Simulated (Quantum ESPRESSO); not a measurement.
## Collinear magnetic orders of CrSe2 with Quantum ESPRESSO

Wanted: the moments of CrSe2 and the energy of each order that was tried.

Program: Quantum ESPRESSO 7.5. Level of theory: PBEsol with U = 3.5 eV on Cr d (ortho-atomic projectors); plane waves with GBRV 1.5 PBEsol potentials, no spin-orbit coupling. Results are calculated unless marked as measured.

### Step 1. The starting structure

The structure is trigonal, space group P-3m1 (No. 164). Conventional cell: a = 3.528 Å, b = 3.528 Å, c = 5.773 Å, α = 90.00°, β = 90.00°, γ = 120.00°. Nearest to Cr lie 6 Se at 2.49 Å. Nearest to Se lie 3 Cr at 2.49 Å. Farther neighbours and most contacts between anions are not listed.

The cell comes from Materials Project 2023-11-01, a database of computed structures, and need not be the stable phase.

### Step 2. Start 1: ferro +

The signs are those of the starting moments on the seeded atoms, the atoms that are given a moment.

pw.in reads:

```
&CONTROL
  calculation = 'scf'
  prefix = 'pwscf'
  outdir = './tmp'
  pseudo_dir = './pseudo'
  disk_io = 'nowf'
/
&SYSTEM
  ibrav = 0
  celldm(1) = 8
  nat = 3
  ntyp = 2
  ecutwfc = 40
  ecutrho = 280
  nbnd = 22
  occupations = 'smearing'
  smearing = 'fd'
  degauss = 0.00367493
  nspin = 2
  starting_magnetization(1) = 0.2143
  starting_magnetization(2) = 0
/
&ELECTRONS
  conv_thr = 6d-09
  electron_maxstep = 150
  mixing_beta = 0.3
/
ATOMIC_SPECIES
Cr     51.9961 cr_pbesol_v1.5.uspp.F.UPF
Se     78.9710 se_pbesol_v1.uspp.F.UPF
CELL_PARAMETERS alat
   0.8333847648077    0.0000000000000    0.0000000000000
  -0.4166923824039    0.7217323774408    0.0000000000000
   0.0000000000000    0.0000000000000    1.3636799600999
ATOMIC_POSITIONS crystal
Cr      0.0000000000    0.0000000000    0.0000000000
Se      0.6666666700    0.3333333300    0.7528510100
Se      0.3333333300    0.6666666700    0.2471489900
K_POINTS automatic
6 6 6 0 0 0
HUBBARD {ortho-atomic}
U Cr-3d 3.5000
```

Command:

```
$ OMP_NUM_THREADS=1 mpirun -n 4 pw.x -nk 4 -in pw.in > pw.out
```

What it wrote:

```text
Program PWSCF v.7.5 starts

     Message from routine setup:
     using ibrav=0 with symmetry is DISCOURAGED, use correct ibrav instead

     K-points division:     npool     =       4
     Subspace diagonalization in iterative solution of the eigenvalue problem:

     G-vector sticks info
     --------------------
     sticks:   dense  smooth     PW     G-vecs:    dense   smooth      PW
     Sum         847     499    151                33233    14401    2491

     Using Slab Decomposition

     bravais-lattice index     =            0
     lattice parameter (alat)  =       8.0000  a.u.
     unit-cell volume          =     419.9564 (a.u.)^3
     number of atoms/cell      =            3
     number of atomic types    =            2
     number of electrons       =        26.00
     number of Kohn-Sham states=           22
     kinetic-energy cutoff     =      40.0000  Ry
     charge density cutoff     =     280.0000  Ry
     scf convergence threshold =      6.0E-09
     mixing beta               =       0.3000
     number of iterations used =            8  plain     mixing
     Exchange-correlation= SLA  PW   PSX  PSC
                           (   1   4  10   8   0   0   0)
     Hubbard projectors: ortho-atomic
     Hubbard parameters of DFT+U (Dudarev formulation) in eV:
     U(Cr-3d) =  3.5000

     Internal variables: lda_plus_u =T, lda_plus_u_kind = 0

     Internal variables: orbital_resolved =F, hub_pot_fix =F, apply_U = F

     celldm(1)=   8.000000  celldm(2)=   0.000000  celldm(3)=   0.000000
     celldm(4)=   0.000000  celldm(5)=   0.000000  celldm(6)=   0.000000

     crystal axes: (cart. coord. in units of alat)
               a(1) = (   0.833385   0.000000   0.000000 )
               a(2) = (  -0.416692   0.721732   0.000000 )
               a(3) = (   0.000000   0.000000   1.363680 )

     reciprocal axes: (cart. coord. in units 2 pi/alat)
               b(1) = (  1.199926  0.692778 -0.000000 )
               b(2) = (  0.000000  1.385555  0.000000 )
               b(3) = (  0.000000 -0.000000  0.733310 )

     PseudoPot. # 1 for Cr read from file:
     cr_pbesol_v1.5.uspp.F.UPF
     Pseudo is Ultrasoft + core correction, Zval = 14.0
     Generated by new atomic code, or converted to UPF format
     Using radial grid of  857 points,  6 beta functions with:
                l(1) =   0
                l(2) =   0
                l(3) =   1
                l(4) =   1
                l(5) =   2
                l(6) =   2
     Q(r) pseudized with  8 coefficients,  rinner =    0.950   0.950   0.950
                                                       0.950   0.950

     PseudoPot. # 2 for Se read from file:
     se_pbesol_v1.uspp.F.UPF
     Pseudo is Ultrasoft + core correction, Zval =  6.0
     Generated by new atomic code, or converted to UPF format
     Using radial grid of  877 points,  6 beta functions with:
                l(1) =   0
                l(2) =   0
                l(3) =   1
                l(4) =   1
                l(5) =   2
                l(6) =   2
     Q(r) pseudized with  8 coefficients,  rinner =    1.300   1.300   1.300
                                                       1.300   1.300

     atomic species   valence    mass     pseudopotential
     Cr               14.00    51.99610     Cr( 1.00)
     Se                6.00    78.97100     Se( 1.00)

     Starting magnetic structure
     atomic species   magnetization
     Cr              0.214
     Se              0.000

     12 Sym. Ops., with inversion, found

   Cartesian axes

     site n.     atom                  positions (alat units)
         1        Cr     tau(   1) = (   0.0000000   0.0000000   0.0000000  )
         2        Se     tau(   2) = (   0.4166924   0.2405775   1.0266478  )
         3        Se     tau(   3) = (  -0.0000000   0.4811549   0.3370321  )

     number of k points=    34  Fermi-Dirac smearing, width (Ry)=  0.0037
                       cart. coord. in units 2pi/alat
        k(    1) = (   0.0000000   0.0000000   0.0000000), wk =   0.0046296
        k(    2) = (   0.0000000   0.0000000   0.1222183), wk =   0.0092593
        k(    3) = (   0.0000000   0.0000000   0.2444366), wk =   0.0092593
        k(    4) = (   0.0000000   0.0000000  -0.3666549), wk =   0.0046296
        k(    5) = (   0.0000000   0.2309259   0.0000000), wk =   0.0277778
        [... 29 further k-points ...]

     Dense  grid:    33233 G-vectors     FFT dimensions: (  36,  36,  60)

     Smooth grid:    14401 G-vectors     FFT dimensions: (  27,  27,  45)

     Check: negative core charge=   -0.000002
     Generating pointlists ...
     new r_m :   0.2423 (alat units)  1.9386 (a.u.) for type    1
     new r_m :   0.2423 (alat units)  1.9386 (a.u.) for type    2

     Initial potential from superposition of free atoms

     starting charge      24.9999, renormalised to      26.0000

     negative rho (up, down):  9.869E-04 6.358E-04

     STARTING HUBBARD OCCUPATIONS:

     =================== HUBBARD OCCUPATIONS ===================
     ------------------------ ATOM    1 ------------------------
     Tr[ns(  1)] (up, down, total) =   3.40000  0.00000  3.40000
     Atomic magnetic moment for atom   1 =   3.40000
     [... lines left out ...]
     Number of occupied Hubbard levels =    3.4000

     Atomic wfc used for Hubbard projectors are orthogonalized

     Starting wfcs are   18 randomized atomic wfcs +    4 random wfcs

     Self-consistent Calculation

     iteration #  1     ecut=    40.00 Ry     beta= 0.30
     Davidson diagonalization with overlap
     ethr =  1.00E-02,  avg # of iterations =  5.2

     =================== HUBBARD OCCUPATIONS ===================
     ------------------------ ATOM    1 ------------------------
     Tr[ns(  1)] (up, down, total) =   3.17782  0.48169  3.65950
     Atomic magnetic moment for atom   1 =   2.69613
     [... lines left out ...]
     Number of occupied Hubbard levels =    3.6595

     negative rho (up, down):  7.606E-04 1.055E-03

     total energy              =    -261.68886322 Ry
     estimated scf accuracy    <       0.74986769 Ry

     total magnetization       =     2.08 Bohr mag/cell
     absolute magnetization    =     3.18 Bohr mag/cell

     iteration #  2     ecut=    40.00 Ry     beta= 0.30
     Davidson diagonalization with overlap
     ethr =  2.88E-03,  avg # of iterations =  1.9

     negative rho (up, down):  5.115E-04 1.141E-03

     total energy              =    -261.79401599 Ry
     estimated scf accuracy    <       1.12122904 Ry

     total magnetization       =     2.93 Bohr mag/cell
     absolute magnetization    =     3.75 Bohr mag/cell

     iteration #  3     ecut=    40.00 Ry     beta= 0.30
     Davidson diagonalization with overlap
     ethr =  2.88E-03,  avg # of iterations =  1.0

     negative rho (up, down):  1.367E-04 1.449E-03

     total energy              =    -261.90962794 Ry
     estimated scf accuracy    <       0.03248691 Ry

     total magnetization       =     2.62 Bohr mag/cell
     absolute magnetization    =     3.68 Bohr mag/cell

     [... further iterations left out ...]

     iteration # 10     ecut=    40.00 Ry     beta= 0.30
     Davidson diagonalization with overlap
     ethr =  4.05E-09,  avg # of iterations =  3.0

     negative rho (up, down):  0.000E+00 3.192E-03

     total energy              =    -261.92403454 Ry
     estimated scf accuracy    <       0.00000034 Ry

     total magnetization       =     2.67 Bohr mag/cell
     absolute magnetization    =     3.97 Bohr mag/cell

     iteration # 11     ecut=    40.00 Ry     beta= 0.30
     Davidson diagonalization with overlap
     ethr =  1.32E-09,  avg # of iterations =  2.3

     negative rho (up, down):  0.000E+00 3.192E-03

     total energy              =    -261.92403517 Ry
     estimated scf accuracy    <       0.00000003 Ry

     total magnetization       =     2.66 Bohr mag/cell
     absolute magnetization    =     3.98 Bohr mag/cell

     iteration # 12     ecut=    40.00 Ry     beta= 0.30
     Davidson diagonalization with overlap
     ethr =  1.13E-10,  avg # of iterations =  4.0

     negative rho (up, down):  0.000E+00 3.195E-03

     total energy              =    -261.92403524 Ry
     estimated scf accuracy    <       0.00000003 Ry

     total magnetization       =     2.66 Bohr mag/cell
     absolute magnetization    =     3.98 Bohr mag/cell

     iteration # 13     ecut=    40.00 Ry     beta= 0.30
     Davidson diagonalization with overlap
     ethr =  1.13E-10,  avg # of iterations =  1.8

     negative rho (up, down):  0.000E+00 3.195E-03

     Magnetic moment per site  (integrated on atomic sphere of radius R)
     atom   1 (R=0.242)  charge= 12.1105  magn=  2.9999
     atom   2 (R=0.242)  charge=  3.6730  magn= -0.2281
     atom   3 (R=0.242)  charge=  3.6730  magn= -0.2281

     End of self-consistent calculation

     =================== HUBBARD OCCUPATIONS ===================
     ------------------------ ATOM    1 ------------------------
     Tr[ns(  1)] (up, down, total) =   3.93825  0.57559  4.51384
     Atomic magnetic moment for atom   1 =   3.36267
     [... lines left out ...]
     Number of occupied Hubbard levels =    4.5138

     [... lines left out ...]
     the Fermi energy is     7.3658 ev

!    total energy              =    -261.92403529 Ry
     estimated scf accuracy    <          1.3E-09 Ry
     smearing contrib. (-TS)   =      -0.00096176 Ry
     internal energy E=F+TS    =    -261.92307353 Ry

     The total energy is F=E-TS. E is the sum of the following terms:
     one-electron contribution =    -141.70166178 Ry
     hartree contribution      =      80.32968878 Ry
     xc contribution           =     -81.18553575 Ry
     ewald contribution        =    -119.50823391 Ry
     Hubbard energy            =       0.14266913 Ry

     total magnetization       =     2.66 Bohr mag/cell
     absolute magnetization    =     3.98 Bohr mag/cell

     convergence has been achieved in  13 iterations

=------------------------------------------------------------------------------=
   JOB DONE.
=------------------------------------------------------------------------------=
```

Elapsed: 19 s, on 4 MPI ranks of Arm Neoverse V1, shared host; peak memory 0.41 GiB; 75 s of CPU time.

Spin moment in the atom's sphere by atom:

```tsv
atom	spin moment in the atom's sphere (μB)
Cr1	3.00
Se2	-0.23
Se3	-0.23
```

Read from the output:

| Quantity | Value |
| --- | --- |
| smearing term TS | 0.01309 eV |
| magnetization | 2.665 μB |
| absolute magnetization | 3.976 μB |
| final state | ferromagnetic |

(Continued in part 2 of 3.)

[Logs and program files are shortened in this print: banners, set-up blocks, solver, clock and traceback lines can be left out without a mark of their own.]

[Logs are printed without paths, hosts, clocks, repeated set-up lines and the standing remarks that a program may print on its own settings, such as how far it seeks lower states.]

[Hosts, paths, dates, database ids (printed as entryN), source tags and the programs' standing remarks are cut or masked in the printed files.]

[Where a cell is said to come from a database of computed structures, the database is the Materials Project.]
